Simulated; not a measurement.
# Co3HgP (model structure): convergence and level of theory in optics

Settings are changed, step by step, from a base run on Co3HgP (model structure). The cell was made here by substitution or stacking, whether or not such a phase is known. It was built so: All Cd replaced by Hg and N replaced by P in the Pm-3m structure of CdCo3N.

Method: DFT, PBE, plane-wave PAW, default files, scalar-relativistic, independent-particle optical response without local fields.

## (1) The structure

Symmetry: Pm-3m, No. 221, cubic system. Conventional cell: a = 3.982 Å, b = 3.982 Å, c = 3.982 Å, α = 90.00°, β = 90.00°, γ = 90.00°. Nearest to Hg lie 12 Co at 2.82 Å. Nearest to Co lie 2 P at 1.99 Å and 8 Co at 2.82 Å and 4 Hg at 2.82 Å. Nearest to P lie 6 Co at 1.99 Å. All Cd replaced by Hg and N replaced by P in the Pm-3m structure of CdCo3N. Farther neighbours are not listed.

## (2) Relaxation

The structure was built or cut out here, so it is relaxed before any spectrum is computed.

This step: DFT, PBE, plane-wave PAW, default files, scalar-relativistic, relaxation.

The input, input.yaml:

```yaml
crystal:
  lattice:
    - [3.98184105, 0.0, 0.0]
    - [0.0, 3.98184105, 0.0]
    - [0.0, 0.0, 3.98184105]
  atoms:
    - { symbol: Hg, position: [0.0, 0.0, 0.0] }
    - { symbol: Co, position: [0.5, 0.5, 0.0], spin: 2.0 }
    - { symbol: Co, position: [0.5, 0.0, 0.5], spin: 2.0 }
    - { symbol: Co, position: [0.0, 0.5, 0.5], spin: 2.0 }
    - { symbol: P, position: [0.5, 0.5, 0.5] }
magnetization:
  spin_polarized: true
kpoints:
  mp_grid: { grid: [6, 6, 6] }
scf:
  occupations: { method: fermi_dirac, width: 0.05 }
hamiltonian:
  xc: pbe
  pseudopotentials: { kind: paw }
output:
  forces: true
  stress: true
relax:
  f_tol: 0.02
  max_steps: 50
  cell: {}
```

Launch:

```console
dft run input.yaml --threads 2 --pin off --max-ram 5120MiB --backend cpu --events-out ev --progress --plain --runs-dir out
```

Numbers of over 12 decimals in the logs are rounded to 6 here.

Log:

```text
Engine: dft, x86_64-unknown-linux-gnu
Pseudopotentials: kind: paw
Pseudopotential: Hg, paw, valence charge 20, recommended cutoff 420 eV (normal), Hg.paw
Pseudopotential: Co, paw, valence charge 17, recommended cutoff 420 eV (normal), Co.paw
Pseudopotential: P, paw, valence charge 5, recommended cutoff 420 eV (normal), P.paw
Functional definition: PBE
[...]
cell:  # Å, volume = 72.7619 Å³
    - [4.174791, 0, 0]
    - [0, 4.174791, 0]
    - [0, 0, 4.174791]
  atoms:
    - { symbol: Hg, position: [0, 0, 0] }
    - { symbol: Co, position: [0.5, 0.5, 0] }
    - { symbol: Co, position: [0.5, 0, 0.5] }
    - { symbol: Co, position: [0, 0.5, 0.5] }
    - { symbol: P, position: [0.5, 0.5, 0.5] }
[key lines of the parts left out:]
SCF converged after 9 iterations
Magnetization: 2.5388 μB (39.2694 up, 36.7306 down)
Free energy (F): -29946.524863 eV
Fermi energy:    15.017905 eV
P = ⅓ Tr σ = -0.0016 GPa (-0.016 kbar)
```

Elapsed: 30 s, on 2 threads of Intel Xeon 6975P-C (Granite Rapids), shared host; peak memory 0.51 GiB.

Step by step:

```tsv
step	energy less that of the first step (eV)	largest force component (eV/Å)	pressure (GPa)	volume (Å³)
1	0.0000	0.0000	25.73	63.13
2	-0.6477	0.0000	3.21	70.90
3	-0.6616	0.0000	0.58	72.16
4	-0.6619	0.0000	0.02	72.45
5*	-0.6789	0.0000	0.55	72.45
6	-0.6792	0.0000	0.05	72.73
7	-0.6792	0.0000	0.00	72.76
8*	-0.6794	0.0000	0.00	72.76
```

Relaxation steps marked * repeat the geometry before them on a plane-wave basis chosen anew for their cell, so energy and pressure can jump there.

The run keeps the 48 symmetry operations that it works with, so distortions that break them were not tested.

```tsv
conventional cell, symmetrised	before	after	change
a (Å)	3.982	4.175	+4.8 %
b (Å)	3.982	4.175	+4.8 %
c (Å)	3.982	4.175	+4.8 %
volume (Å³/atom)	12.63	14.55	+15.3 %
```

The relaxed structure:

```xyz
5
Lattice="4.1748 0.0000 0.0000 0.0000 4.1748 0.0000 0.0000 0.0000 4.1748" Properties=species:S:1:pos:R:3 pbc="T T T"
Hg    0.0000    0.0000    0.0000
Co    2.0874    2.0874    0.0000
Co    2.0874    0.0000    2.0874
Co    0.0000    2.0874    2.0874
P     2.0874    2.0874    2.0874
```

The relaxation ends with a pressure of 0.00 GPa.

## (3) Spectrum

The spectrum is a sum over vertical transitions between filled and empty bands at the fixed density, so many empty bands are needed.

This step: DFT, PBE, plane-wave PAW, default files, scalar-relativistic, independent-particle optical response without local fields.

The input, input.yaml:

```yaml
crystal:
  lattice:
    - [4.1747908068, 0.0, 0.0]
    - [0.0, 4.1747908068, 0.0]
    - [0.0, 0.0, 4.1747908068]
  atoms:
    - { symbol: Hg, position: [0.0, 0.0, 0.0] }
    - { symbol: Co, position: [0.5, 0.5, 0.0], spin: 2.0 }
    - { symbol: Co, position: [0.5, 0.0, 0.5], spin: 2.0 }
    - { symbol: Co, position: [0.0, 0.5, 0.5], spin: 2.0 }
    - { symbol: P, position: [0.5, 0.5, 0.5] }
magnetization:
  spin_polarized: true
kpoints:
  mp_grid: { grid: [7, 7, 7] }
scf:
  occupations: { method: fermi_dirac, width: 0.1 }
hamiltonian:
  xc: pbe
  pseudopotentials: { kind: paw }
output:
  optics:
    e_range: [0, 30]
    de: 0.05
    sigma: 0.2
    drude_damping: 0.05
    nscf_kmesh: { grid: [8, 8, 8] }
    bands: auto
```

Log:

```text
[...]
Crystal: 5 atoms, lattice volume = 72.762 Å³
Basis set: ecut = 420 eV, 1365 PW (Γ)
Bands: 50, of which v1, the nominal top of the filled ones, is band 38 counted from 1 (37 counted from 0)
[...]
k-points: 20 of 343
[...]
SCF 1 converged in 16 iterations: F = -29946.593302 eV  dr2 = 4.76e-12
[...]
SCF converged after 16 iterations
Magnetization: 2.8037 μB (39.4018 up, 36.5982 down)
[...]
Free energy (F): -29946.593302 eV
[...]
Fermi energy:    15.043613 eV
[...]
(head of the table of spectra)
# intraband_term = drude
# n_periodic_directions = 3
# eps1_interband_at_0(xx yy zz xy xz yz) = 113.747316 113.747316 113.747316 -0.000000 -0.000000 -0.000000
# eps1_interband_at_0_completed(xx yy zz) = 113.772484 113.772484 113.772484
# k_sum = mesh_cells
# eps2_relative_error = 0.0008
# drude_weight_relative_error = 0.0060
# eps1_interband_at_0_relative_error = 0.0057
# f_sum_interband_n_eff(xx yy zz) = 50.684868 50.684868 50.684868
# f_sum_interband_n_eff_momentum_only(xx yy zz) = 29.590368 29.590368 29.590368
# fermi_ev = 15.048095
# fermi_mp_grid = 8 8 8
# fermi_mp_shift = 0 0 0
# occupation_method = fermi_dirac
# smearing_width_ev = 1e-1
# drude_damping_ev = 5e-2
# drude_plasma_energy_squared_ev2(xx yy zz xy xz yz) = 9.360606 9.360606 9.360606 0.000000 0.000000 0.000000
# drude_plasma_energy_ev(xx yy zz) = 3.059511 3.059511 3.059511
# f_sum_intraband_n_eff(xx yy zz) = 0.493962 0.493962 0.493962
# f_sum_n_eff(xx yy zz) = 51.178830 51.178830 51.178830 of n_electrons = 76.000000
```

It took 3.6 min on 2 threads; peak memory 2.2 GiB.

Read-outs, printed or worked out from the files:

| Property | Result |
| --- | --- |
| magnetization | 2.804 μB |
| absolute magnetization | 3.139 μB |
| site moments | -0.03219, 0.9416, 0.9416, 0.9416, -0.01662 μB |
| main peak of the optical conductivity above 1 eV, first axis | 3.566 eV |
| Drude plasma energy, first axis | 3.060 eV |
| bands summed | 163 |
| spectra valid up to | 67.1959 eV |
| program's estimate of the k-sum error in Im epsilon | 0.08 % |
| electrons in the f-sum | 51.18 |

The Im ε, any direction has structure finer than the step of the table below, so its rows give means over 1 eV, whole bins alone (the curve runs from 0.3 to 30 eV). Peaks (eV: height): 3.5: 15.8.

Table of Im ε, any direction by photon energy; means over each step:

```tsv
photon energy (eV)	Im ε, any direction
1	28.7
2	13.9
3	14.4
4	11.6
5	7.15
6	6.73
7	5.43
8	4.73
9	3.56
10	2.37
11	2.10
12	2.08
13	1.57
14	1.25
15	1.37
16	1.48
17	1.47
18	1.09
19	0.817
20	0.743
21	0.794
22	0.850
23	0.825
24	0.644
25	0.581
26	0.556
27	0.560
28	0.568
29	0.571
```

## (4) Functional PBEsol

Another local or semilocal functional on the same cell shows how much of the result is the choice of functional.

This step: DFT, PBEsol, plane-wave PAW, default files, scalar-relativistic, independent-particle optical response without local fields.

Changes to input.yaml since step 3:

```diff
@@ -18,3 +18,3 @@
 hamiltonian:
-  xc: pbe
+  xc: pbesol
   pseudopotentials: { kind: paw }
```

Log:

```text
[...]
Crystal: 5 atoms, lattice volume = 72.762 Å³
Basis set: ecut = 420 eV, 1365 PW (Γ)
Bands: 50, of which v1, the nominal top of the filled ones, is band 38 counted from 1 (37 counted from 0)
[...]
k-points: 20 of 343
[...]
SCF 1 converged in 17 iterations: F = -29686.078094 eV  dr2 = 9.22e-13
[...]
SCF converged after 17 iterations
Magnetization: 2.7878 μB (39.3939 up, 36.6061 down)
[...]
Free energy (F): -29686.078094 eV
[...]
Fermi energy:    14.877734 eV
[...]
(head of the table of spectra)
# intraband_term = drude
# n_periodic_directions = 3
[...]
# eps1_interband_at_0_completed(xx yy zz) = 126.310467 126.310467 126.310467
# k_sum = mesh_cells
# eps2_relative_error = 0.0059
# drude_weight_relative_error = 0.0056
# eps1_interband_at_0_relative_error = 0.0093
# f_sum_interband_n_eff(xx yy zz) = 50.704893 50.704893 50.704893
# f_sum_interband_n_eff_momentum_only(xx yy zz) = 29.632879 29.632879 29.632879
# fermi_ev = 14.881841
# fermi_mp_grid = 8 8 8
# fermi_mp_shift = 0 0 0
# occupation_method = fermi_dirac
# smearing_width_ev = 1e-1
# drude_damping_ev = 5e-2
[...]
# drude_plasma_energy_ev(xx yy zz) = 3.074528 3.074528 3.074528
# f_sum_intraband_n_eff(xx yy zz) = 0.498823 0.498823 0.498823
# f_sum_n_eff(xx yy zz) = 51.203716 51.203716 51.203716 of n_electrons = 76.000000
```

It took 95 s on 2 threads; peak memory 2.2 GiB; 2.6 min of CPU time.

Numbers from this step:

```
magnetization                                                : 2.788 μB
absolute magnetization                                       : 3.103 μB
site moments                                                 : -0.03115, 0.9325, 0.9325, 0.9325, -0.01765 μB
main peak of the optical conductivity above 1 eV, first axis : 3.586 eV
Drude plasma energy, first axis                              : 3.075 eV
spectra valid up to                                          : 67.2311 eV
program's estimate of the k-sum error in Im epsilon          : 0.59 %
electrons in the f-sum                                       : 51.20
```

The Im ε has structure finer than the step of the table below, so its rows give means over 1 eV, whole bins alone (the curve runs from 0.3 to 30 eV). Peaks (eV: height): base run 3.5: 15.8; functional PBEsol 3.5: 15.8.

The runs together. Table of Im ε by photon energy; means over each step:

```tsv
photon energy (eV)	base run	functional PBEsol
1	28.7	28.1
2	13.9	13.8
3	14.4	14.4
4	11.6	11.7
5	7.15	7.23
6	6.73	6.77
7	5.43	5.50
8	4.73	4.78
9	3.56	3.53
10	2.37	2.36
11	2.10	2.14
12	2.08	2.04
13	1.57	1.57
14	1.25	1.25
15	1.37	1.39
16	1.48	1.49
17	1.47	1.48
18	1.09	1.09
19	0.817	0.822
20	0.743	0.749
21	0.794	0.804
22	0.850	0.861
23	0.825	0.816
24	0.644	0.638
25	0.581	0.585
26	0.556	0.554
27	0.560	0.563
28	0.568	0.571
29	0.571	0.571
```

The conductivity's main peak above 1 eV goes from 3.57 to 3.59 eV and the Drude plasma energy along the first axis goes from 3.06 to 3.07 eV, in 44 % of the base run's time.

## (5) Spin-orbit coupling

Spin-orbit coupling splits p, d and f bands, most on heavy atoms, and doubles the states to solve for.

This step: DFT, PBE, plane-wave PAW, default files, with spin-orbit coupling, independent-particle optical response without local fields.

The input, input.yaml:

```yaml
crystal:
  lattice:
    - [4.1747908068, 0.0, 0.0]
    - [0.0, 4.1747908068, 0.0]
    - [0.0, 0.0, 4.1747908068]
  atoms:
    - { symbol: Hg, position: [0.0, 0.0, 0.0] }
    - { symbol: Co, position: [0.5, 0.5, 0.0], spin: 2.0, spin_axis: [0.0, 0.0, 1.0] }
    - { symbol: Co, position: [0.5, 0.0, 0.5], spin: 2.0, spin_axis: [0.0, 0.0, 1.0] }
    - { symbol: Co, position: [0.0, 0.5, 0.5], spin: 2.0, spin_axis: [0.0, 0.0, 1.0] }
    - { symbol: P, position: [0.5, 0.5, 0.5] }
magnetization:
  noncollinear: true
  spin_orbit: true
kpoints:
  mp_grid: { grid: [7, 7, 7] }
scf:
  occupations: { method: fermi_dirac, width: 0.1 }
hamiltonian:
  xc: pbe
  pseudopotentials: { kind: paw_fr }
output:
  optics:
    e_range: [0, 15]
    de: 0.05
    sigma: 0.2
    drude_damping: 0.05
    nscf_kmesh: { grid: [8, 8, 8] }
    bands: { spectra_wanted_up_to: 15 }
```

Log:

```text
Warning: scf.convergence.dr2_threshold = 1e-7 eV is looser than 1e-11 eV, the default for `output.optics` on PAW and all-electron files: empty levels that such a close leaves unsettled move lines of the spectra; set scf.convergence.dr2_threshold to the tightest value that every SCF of the run reaches
[...]
Crystal: 5 atoms, lattice volume = 72.762 Å³
Basis set: ecut = 420 eV, 1365 PW (Γ)
Bands: 92, of which v1, the nominal top of the filled ones, is band 76 counted from 1 (75 counted from 0)
[...]
k-points: 40 of 343 (time reversal used)
[...]
SCF 1 converged in 24 iterations: F = -29988.016753 eV  dr2 = 4.51e-8
[...]
SCF converged after 24 iterations
Magnetization: |M| = 2.7750 μB,  M = (-0.0000, +0.0000, +2.7750) μB
[...]
Free energy (F): -29988.016753 eV
[...]
Fermi energy:    15.038516 eV
[...]
(head of the table of spectra)
# intraband_term = drude
# n_periodic_directions = 3
[...]
# eps1_interband_at_0_completed(xx yy zz) = 176.098843 176.098843 181.856420
# k_sum = mesh_cells
# eps2_relative_error = 0.0046
# drude_weight_relative_error = 0.0080
# eps1_interband_at_0_relative_error = 0.0214
# f_sum_interband_n_eff(xx yy zz) = 31.516506 31.516506 31.520250
# f_sum_interband_n_eff_momentum_only(xx yy zz) = 21.207459 21.207459 21.208946
# fermi_ev = 15.042762
# fermi_mp_grid = 8 8 8
# fermi_mp_shift = 0 0 0
# occupation_method = fermi_dirac
# smearing_width_ev = 1e-1
# drude_damping_ev = 5e-2
[...]
# drude_plasma_energy_ev(xx yy zz) = 2.770407 2.770407 2.757116
# f_sum_intraband_n_eff(xx yy zz) = 0.405020 0.405020 0.401144
# f_sum_n_eff(xx yy zz) = 31.921526 31.921526 31.921393 of n_electrons = 76.000000
```

Run time: 13 min. Hardware: 2 threads; peak memory 2.7 GiB; 22 min of CPU time.

Numbers from this step:

* magnetization: 2.775 μB
* absolute magnetization: 3.108 μB
* main peak of the optical conductivity above 1 eV, first axis: 3.597 eV
* Drude plasma energy, first axis: 2.770 eV
* bands summed: 153
* spectra valid up to: 27.94 eV
* program's estimate of the k-sum error in Im epsilon: 0.46 %
* electrons in the f-sum: 31.92

The conductivity's main peak above 1 eV goes from 3.57 to 3.60 eV and the Drude plasma energy along the first axis goes from 3.06 to 2.77 eV, at 3.6 times the base run's time.

## (6) One more variant

In this try the input is made faulty on purpose, to show what that does.

This step: DFT, PBE, plane-wave PAW, default files, scalar-relativistic, independent-particle optical response without local fields.

The input, input.yaml:

```yaml
crystal:
  lattice:
    - [4.1747908068, 0.0, 0.0]
    - [0.0, 4.1747908068, 0.0]
    - [0.0, 0.0, 4.1747908068]
  atoms:
    - { symbol: Hg, position: [0.0, 0.0, 0.0] }
    - { symbol: Co, position: [0.5, 0.5, 0.0], spin: 2.0 }
    - { symbol: Co, position: [0.5, 0.0, 0.5], spin: 2.0 }
    - { symbol: Co, position: [0.0, 0.5, 0.5], spin: 2.0 }
    - { symbol: P, position: [0.5, 0.5, 0.5] }
magnetization:
  spin_polarized: true
kpoints:
  mp_grid: { grid: [7, 7, 7] }
scf:
  occupations: { method: fermi_dirac, width: 0.1 }
  max_iter: 60
hamiltonian:
  xc: pbe
  pseudopotentials: { kind: paw }
output:
  optics:
    e_range: [0, 30]
    de: 0.05
    sigma: 0.02
    drude_damping: 0.05
    nscf_kmesh: { grid: [3, 3, 3] }
    bands: auto
    kdotp_interpolation: "off"
```

Log:

```text
[...]
Crystal: 5 atoms, lattice volume = 72.762 Å³
Basis set: ecut = 420 eV, 1365 PW (Γ)
Bands: 50, of which v1, the nominal top of the filled ones, is band 38 counted from 1 (37 counted from 0)
Symmetry: 48 space group operations
[...]
k-points: 20 of 343
[...]
Starting moments: Σ|m| = 6 μB on 3 of 5 sites
[...]
SCF iter   1: F=—  HF=-29943.741793 eV  |F-HF|=—  |Δ(HF+E_count)|=         —  Δρ=5.26e-2 (↑5.26e-2 ↓4.19e-2)  dr2=6.54e0  dr2_m=8.53e-1  M=4.207 μB ∫|m|=4.657 μB  β_m=0.30  ethr=3.10e-3  ⟨swp⟩=6.5  Hψ=8038  notcnv=0  defer=12
[...]
SCF iter  16: F=-29946.593302 eV  HF=-29946.593302 eV  |F-HF|=7.28e-12  |Δ(HF+E_count)|=  3.64e-12  Δρ=5.48e-8 (↑5.48e-8 ↓5.19e-8)  dr2=4.76e-12  dr2_m=1.29e-13  M=2.804 μB ∫|m|=3.139 μB  ethr=1.00e-12  ⟨swp⟩=9.8  Hψ=8444  notcnv=0
SCF 1 converged in 16 iterations: F = -29946.593302 eV  dr2 = 4.76e-12
[...]
NSCF: frozen V_eff on 4 k-points
SCF converged after 16 iterations
Magnetization: 2.8037 μB (39.4018 up, 36.5982 down)
Absolute magnetization: 3.1389 μB (∫|ρ↑−ρ↓|, with the PAW one-centre terms)
[...]
Per-site moments (μB) at R_I (Å): [(-0.032188, 1.217709), (0.941633, 0.861051), (0.941633, 0.861051), (0.941633, 0.861051), (-0.016619, 0.861051)]
Free energy (F): -29946.593302 eV
[...]
Internal energy: -29946.388911 eV  (E = F + TS)
E sigma→0 (E₀):  -29946.491106 eV
Entropy (-TS):   -0.204391 eV (-40.878 meV/atom)
Fermi energy:    15.043613 eV
[...]
--- Band table (eV; the first three rows and the last of 40) ---
  k-point 0 ↑: bands = [... 34 lower, 14.0566, 14.0566, 14.0794, 14.0794, 14.0794, 14.2599, 16.8147, 19.0769, ... 8 higher]
  k-point 1 ↑: bands = [... 34 lower, 14.0011, 14.0567, 14.0697, 14.2056, 14.2056, 14.2091, 16.8940, 18.5148, ... 8 higher]
  k-point 2 ↑: bands = [... 34 lower, 13.8443, 14.0484, 14.0570, 14.0643, 14.5838, 14.5838, 17.0244, 17.8433, ... 8 higher]
  k-point 19 ↓: bands = [... 34 lower, 14.1461, 15.0194, 15.0194, 15.3549, 15.4777, 15.4777, 16.7367, 16.9325, ... 8 higher]
```

It took 16 s on 2 threads; peak memory 0.51 GiB; 29 s of CPU time.

Reading the cycles: dr2 is the Hartree energy of the density residual (eV), the measure of convergence; HF is the Harris–Foulkes estimate of the energy, which meets the free energy F at convergence.

The run finished. A setting was moved off its sound value on purpose, so it serves as a test and not as the result.

The fault put into the input: a coarse mesh summed at its points with narrow lines (output.optics.kdotp_interpolation = "off", output.optics.nscf_kmesh.grid = [3, 3, 3] and output.optics.sigma = 0.02).

The base run's input doesn't have this fault.

The Drude plasma energy along the first axis goes from 3.06 to 3.18 eV, in 7.2 % of the base run's time. The lines are 0.02 eV wide here and 0.2 eV there, which moves peaks by itself.

The Im ε has structure finer than the step of the table below, so its rows give means over 1 eV, whole bins alone (the curve runs from 0.3 to 30 eV). Peaks (eV: height): sound run 3.5: 15.8; this run 0.4: 103, 0.7: 51.3, 1.1: 116, 1.2: 109, 1.6: 52.6, 2.0: 126, 3.5: 67.5.

The runs together. Im ε against photon energy; means over each step:

```tsv
photon energy (eV)	sound run	this run
1	28.7	27.5
2	13.9	16.1
3	14.4	15.9
4	11.6	7.37
5	7.15	7.44
6	6.73	6.85
7	5.43	6.40
8	4.73	5.76
9	3.56	3.38
10	2.37	1.84
11	2.10	1.90
12	2.08	1.59
13	1.57	1.98
14	1.25	1.39
15	1.37	1.42
16	1.48	1.31
17	1.47	1.46
18	1.09	1.17
19	0.817	0.879
20	0.743	0.577
21	0.794	0.636
22	0.850	0.991
23	0.825	1.22
24	0.644	0.572
25	0.581	0.426
26	0.556	0.384
27	0.560	0.675
28	0.568	0.474
29	0.571	0.613
```

[end of part 1 of 2]

[Logs are printed without paths, hosts, clocks, repeated set-up lines and the standing remarks that a program may print on its own settings, such as how far it seeks lower states.]

[Hosts, paths, dates, database ids (printed as entryN), source tags and the programs' standing remarks are cut or masked in the printed files.]
